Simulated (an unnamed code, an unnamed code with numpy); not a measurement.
# InP under uniaxial strain along [110], part 2 of 2

How do the gap, the valleys and the masses of InP change under stress along [110]? The cell was relaxed beforehand at this level; its volume lies 2.3 % over that of the starting entry.

unnamed code; DFT r2SCAN, spin-orbit coupling, plane waves, PAW; PAW set soft_1.

So far, gap on the ground-state mesh (eV): step 2 (tighter thresholds) 1.00; step 8 (band edges, strain +0.5 %) 0.975; step 10 (band edges, strain -1 %) 0.988; step 12 (band edges, strain +1 %) 0.948; step 14 (band edges, strain -1.5 %) 0.974.

The database entry behind the starting cell differs from later determinations by our own check (0.1 to 0.3 % short, probably kX units), so it need not match the best structure at ambient conditions.

**15. Cell, strain +1.5 %**

The cell differs from the one that the last finished run ended in (c 4.113 → 4.238 Å, α 60.5 → 59.5°, β 60.5 → 59.5°; other edges change by under 0.2 %).

Input file input.yaml:

```yaml
crystal:
  lattice:
    - [0.0223600503, 2.9746427918, 2.9285824207]
    - [2.9746427918, 0.0223600503, 2.9285824207]
    - [2.9970028421, 2.9970028421, 0.0]
  atoms:
    - { symbol: In, position: [0.0, 0.0, 0.0] }
    - { symbol: P, position: [0.75, 0.75, 0.75] }
kpoints:
  mp_grid: { grid: [6, 6, 6] }
hamiltonian:
  xc: r2scan
  pseudopotentials: { kind: paw_fr, paw: { folder: soft_1 } }
scf:
  occupations: { method: gaussian, width: 0.02 }
output:
  forces: true
  stress: true
  eigenvalues: true
magnetization:
  noncollinear: true
  spin_orbit: true
relax:
  adjacent_minimum: "off"
  f_tol: 0.001
  max_steps: 60
```

Launch:

```bash
dft run input.yaml --threads 4 --pin off --max-ram 9216MiB --backend cpu --events-out ev --progress --plain --runs-dir out
```

The job ended after 54 s (4 threads of Intel Xeon at 2.50GHz (Skylake/Cascade Lake), shared host; peak memory 0.73 GiB).

With a free strain of -0.01 % and -0.82 %, built into this cell, the stress on the free axes is gone.

**16. Band edges, strain +1.5 %**

Input file input.yaml:

```yaml
crystal:
  lattice:
    - [0.0223600503, 2.9746427918, 2.9285824207]
    - [2.9746427918, 0.0223600503, 2.9285824207]
    - [2.9970028421, 2.9970028421, 0.0]
  atoms:
    - { symbol: In, position: [-0.001230179, -0.001230179, 0.001230179] }
    - { symbol: P, position: [0.751230179, 0.751230179, 0.748769821] }
kpoints:
  mp_grid: { grid: [6, 6, 6] }
hamiltonian:
  xc: r2scan
  pseudopotentials: { kind: paw_fr, paw: { folder: soft_1 } }
scf:
  occupations: { method: gaussian, width: 0.01 }
  n_extra_bands: 16
output:
  eigenvalues: true
  eigenstates:
    kpoints:
      - [0.0, 0.0, 0.0]
      - [2.847e-05, 0.003787433, 0.003815903]
      - [0.003787433, 2.847e-05, 0.003815903]
      - [0.003728787, 0.003728787, 0.0]
      - [0.002698251, 0.002698251, 0.005396501]
      - [-0.002657988, 0.002657988, 0.0]
      - [0.002656782, 0.00531477, 0.002698251]
      - [-0.002616519, 4.1469e-05, 0.002698251]
      [... 98 more points cut here ...]
magnetization:
  noncollinear: true
  spin_orbit: true
checkpoint:
  read: start.run
  write: ck
  compress: false
  write_wavefunctions: false
  write_every: 100000
```

The job ended after 31 s (4 threads; peak memory 0.74 GiB).

Principal masses from central differences at 0.008 and 0.03 1/Å; none where several bands meet, where no mass tensor could be fitted or where the gap at the point is too small for a parabola; none for the valence maximum, since another band lies close below it and the curvature changes within a few kT or between the two step lengths. Band extrema:

```csv
band,point,k1,k2,k3,valleys in the zone,degeneracy,E - E_VBM (eV),direct gap there (eV),m1 (m_e),m2 (m_e),m3 (m_e),DOS mass of one valley (m_e),conductivity mass (m_e),non-parabolicity (1/eV)
conduction,Γ,0,0,0,1,2,0.9202,0.9202,0.0689,0.0701,0.0733,0.0708,0.0707,1.1
valence,Γ,0,0,0,1,2,0,0.9202,-,-,-,-,-,-
```

The gap is 0.920 eV, -81 meV against the first member of the series.

**17. Cell, strain -2 %**

The cell differs from the one that the last finished run ended in (c 4.238 → 4.092 Å, α 59.5 → 60.7°, β 59.5 → 60.7°; other edges change by under 0.2 %).

input.yaml, the sections that differ from step 16:

```yaml
crystal:
  lattice:
    - [-0.029950295, 2.9236082115, 2.9840297034]
    - [2.9236082115, -0.029950295, 2.9840297034]
    - [2.8936579165, 2.8936579165, 0.0]
  atoms:
    - { symbol: In, position: [0.0, 0.0, 0.0] }
    - { symbol: P, position: [0.75, 0.75, 0.75] }
scf:
  occupations: { method: gaussian, width: 0.02 }
output:
  forces: true
  stress: true
  eigenvalues: true
relax:
  adjacent_minimum: "off"
  f_tol: 0.001
  max_steps: 60
# kpoints, hamiltonian, magnetization: as in step 16
# checkpoint: removed
```

Wall time 62 s (4 threads); peak memory 0.72 GiB; 3.8 min of CPU time.

With a free strain of +0.03 % and +1.06 %, built into this cell, the stress on the free axes is gone.

**18. Band edges, strain -2 %**

Input file input.yaml:

```yaml
crystal:
  lattice:
    - [-0.029950295, 2.9236082115, 2.9840297034]
    - [2.9236082115, -0.029950295, 2.9840297034]
    - [2.8936579165, 2.8936579165, 0.0]
  atoms:
    - { symbol: In, position: [0.0016909266, 0.0016909266, -0.0016909266] }
    - { symbol: P, position: [0.7483090734, 0.7483090734, 0.7516909266] }
kpoints:
  mp_grid: { grid: [6, 6, 6] }
hamiltonian:
  xc: r2scan
  pseudopotentials: { kind: paw_fr, paw: { folder: soft_1 } }
scf:
  occupations: { method: gaussian, width: 0.01 }
  n_extra_bands: 16
output:
  eigenvalues: true
  eigenstates:
    kpoints:
      - [0.0, 0.0, 0.0]
      - [-3.8134e-05, 0.003722454, 0.00368432]
      - [0.003722454, -3.8134e-05, 0.00368432]
      - [0.003799385, 0.003799385, 0.0]
      - [0.002605207, 0.002605207, 0.005210415]
      - [-0.002659137, 0.002659137, 0.0]
      - [0.002659606, 0.005318743, 0.002605207]
      - [-0.002713535, -5.4398e-05, 0.002605207]
      [... 98 more points cut here ...]
magnetization:
  noncollinear: true
  spin_orbit: true
checkpoint:
  read: start.run
  write: ck
  compress: false
  write_wavefunctions: false
  write_every: 100000
```

Wall time 37 s (4 threads); peak memory 0.72 GiB; 2.3 min of CPU time.

Principal masses from central differences at 0.008 and 0.03 1/Å; none where several bands meet, where no mass tensor could be fitted or where the gap at the point is too small for a parabola. Band extrema:

```csv
band,point,k1,k2,k3,valleys in the zone,degeneracy,E - E_VBM (eV),direct gap there (eV),m1 (m_e),m2 (m_e),m3 (m_e),DOS mass of one valley (m_e),conductivity mass (m_e),non-parabolicity (1/eV)
conduction,Γ,0,0,0,1,2,0.959,0.959,0.0726,0.0774,0.0787,0.0762,0.0761,1
valence,Γ,0,0,0,1,2,0,0.959,0.0678,0.402,1.36,0.333,0.167,6.1
```

The gap is 0.959 eV, -42 meV against the first member of the series.

**19. Cell, strain +2 %**

The cell differs from the one that the last finished run ended in (c 4.092 → 4.259 Å, α 60.7 → 59.3°, β 60.7 → 59.3°; other edges change by under 0.2 %).

input.yaml, the sections that differ from step 18:

```yaml
crystal:
  lattice:
    - [0.0297022359, 2.9820641671, 2.9203964072]
    - [2.9820641671, 0.0297022359, 2.9203964072]
    - [3.0117664029, 3.0117664029, 0.0]
  atoms:
    - { symbol: In, position: [0.0, 0.0, 0.0] }
    - { symbol: P, position: [0.75, 0.75, 0.75] }
scf:
  occupations: { method: gaussian, width: 0.02 }
output:
  forces: true
  stress: true
  eigenvalues: true
relax:
  adjacent_minimum: "off"
  f_tol: 0.001
  max_steps: 60
# kpoints, hamiltonian, magnetization: as in step 18
# checkpoint: removed
```

Wall time 54 s (4 threads); peak memory 0.74 GiB.

With a free strain of -0.01 % and -1.09 %, built into this cell, the stress on the free axes is gone.

**20. Band edges, strain +2 %**

Input file input.yaml:

```yaml
crystal:
  lattice:
    - [0.0297022359, 2.9820641671, 2.9203964072]
    - [2.9820641671, 0.0297022359, 2.9203964072]
    - [3.0117664029, 3.0117664029, -1.0e-10]
  atoms:
    - { symbol: In, position: [-0.0016274275, -0.0016274275, 0.0016274275] }
    - { symbol: P, position: [0.7516274275, 0.7516274275, 0.7483725725] }
kpoints:
  mp_grid: { grid: [6, 6, 6] }
hamiltonian:
  xc: r2scan
  pseudopotentials: { kind: paw_fr, paw: { folder: soft_1 } }
scf:
  occupations: { method: gaussian, width: 0.01 }
  n_extra_bands: 16
output:
  eigenvalues: true
  eigenstates:
    kpoints:
      - [0.0, 0.0, 0.0]
      - [3.7818e-05, 0.003796882, 0.0038347]
      - [0.003796882, 3.7818e-05, 0.0038347]
      - [0.003718364, 0.003718364, 0.0]
      - [0.002711542, 0.002711542, 0.005423085]
      - [-0.00265806, 0.00265806, 0.0]
      - [0.002656022, 0.005314082, 0.002711542]
      - [-0.002602539, 5.552e-05, 0.002711542]
      [... 98 more points cut here ...]
magnetization:
  noncollinear: true
  spin_orbit: true
checkpoint:
  read: start.run
  write: ck
  compress: false
  write_wavefunctions: false
  write_every: 100000
```

It took 32 s on 4 threads; peak memory 0.74 GiB; 2 min of CPU time.

Principal masses from central differences at 0.008 and 0.03 1/Å; none where several bands meet, where no mass tensor could be fitted or where the gap at the point is too small for a parabola; none for the valence maximum, since another band lies close below it and the curvature changes within a few kT or between the two step lengths. Band extrema:

```csv
band,point,k1,k2,k3,valleys in the zone,degeneracy,E - E_VBM (eV),direct gap there (eV),m1 (m_e),m2 (m_e),m3 (m_e),DOS mass of one valley (m_e),conductivity mass (m_e),non-parabolicity (1/eV)
conduction,Γ,0,0,0,1,2,0.892,0.892,0.0673,0.0691,0.0732,0.0698,0.0698,1.1
valence,Γ,0,0,0,1,2,0,0.892,-,-,-,-,-,-
```

The gap is 0.892 eV, -109 meV against the first member of the series.

**21. The series**

This step: DFT r2SCAN, spin-orbit coupling, plane waves, PAW; PAW set soft_1 (unnamed code with numpy post-processing).

Strain along 110 imposed, the two axes across it free; first free axis [1-10], second 001. Series, by row:

```csv
imposed strain,strain of the first free axis,strain of the second free axis,pressure (GPa),volume (Å³/atom),gap (eV),VBM,CBM,electron conductivity mass (m_e),hole conductivity mass (m_e),next valence level below the top (eV),next conduction valley above the bottom (eV)
-0.02,2.90e-4,0.01061,0.64,25.5,0.959,Γ,Γ,0.0761,0.167,0.1346,-
-0.015,3.20e-4,0.0081,0.46,25.57,0.9739,Γ,Γ,0.0755,0.167,0.0973,-
-0.01,2.10e-4,0.0054,0.31,25.63,0.9879,Γ,Γ,0.0748,-,0.0612,-
-0.005,1.10e-4,0.0027,0.15,25.69,0.9974,Γ,Γ,0.0741,-,0.0282,-
0,0,0,0,25.74,1.001,Γ,Γ,0.0734,0.6,-,0.7654
0.005,-1.10e-4,-0.0027,-0.15,25.8,0.9749,Γ,Γ,0.0725,-,0.0214,-
0.01,-2.10e-4,-0.0054,-0.29,25.86,0.9482,Γ,Γ,0.0717,-,0.0359,-
0.015,-1.50e-4,-0.00817,-0.45,25.91,0.9202,Γ,Γ,0.0707,-,0.0461,-
0.02,-1.20e-4,-0.01094,-0.59,25.97,0.892,Γ,Γ,0.0698,-,0.0539,-
```

**22. Outcome**

```
strain -2 %   : gap 0.959 eV, electron conductivity mass 0.0761 mₑ
strain -1.5 % : gap 0.974 eV, electron conductivity mass 0.0755 mₑ
strain -1 %   : gap 0.988 eV, electron conductivity mass 0.0748 mₑ
strain -0.5 % : gap 0.997 eV, electron conductivity mass 0.0741 mₑ
strain +0 %   : gap 1.001 eV, electron conductivity mass 0.0734 mₑ
strain +0.5 % : gap 0.975 eV, electron conductivity mass 0.0725 mₑ
strain +1 %   : gap 0.948 eV, electron conductivity mass 0.0717 mₑ
strain +1.5 % : gap 0.920 eV, electron conductivity mass 0.0707 mₑ
strain +2 %   : gap 0.892 eV, electron conductivity mass 0.0698 mₑ
```

**Reading.** Under compression the gap changes by -21 meV for each per cent of compression (line through 5 points, worst residual 4 meV). Under tension the gap changes by -54 meV for each per cent of tension (line through 5 points, worst residual 1 meV). At small strain [1-10] responds with -0.02 times the imposed strain, and [001] with -0.54 times. The strain splits the valence top: the next level lies 61 meV below it at -1 % and 36 meV below it at +1 %. The structure type is kept, and no dislocations or phase changes relieve the strain. Valleys keep the names that they have in the unstrained crystal. Masses in the series are curvatures where the edge is a single band and thermal averages where it is degenerate or crowded, so they are not all alike in kind. Semilocal functionals usually give gaps that are too small, and light masses that are too light along with them. The PAW files were made for PBE, whichever functional acts on the valence electrons.

[Launcher and loader lines and one remark on files are left out of these logs.]

[Logs are printed without paths, hosts, clocks, repeated set-up lines and the standing remarks that a program may print on its own settings, such as how far it seeks lower states.]

[Hosts, paths, dates, database ids (printed as entryN), source tags and the programs' standing remarks are cut or masked in the printed files.]
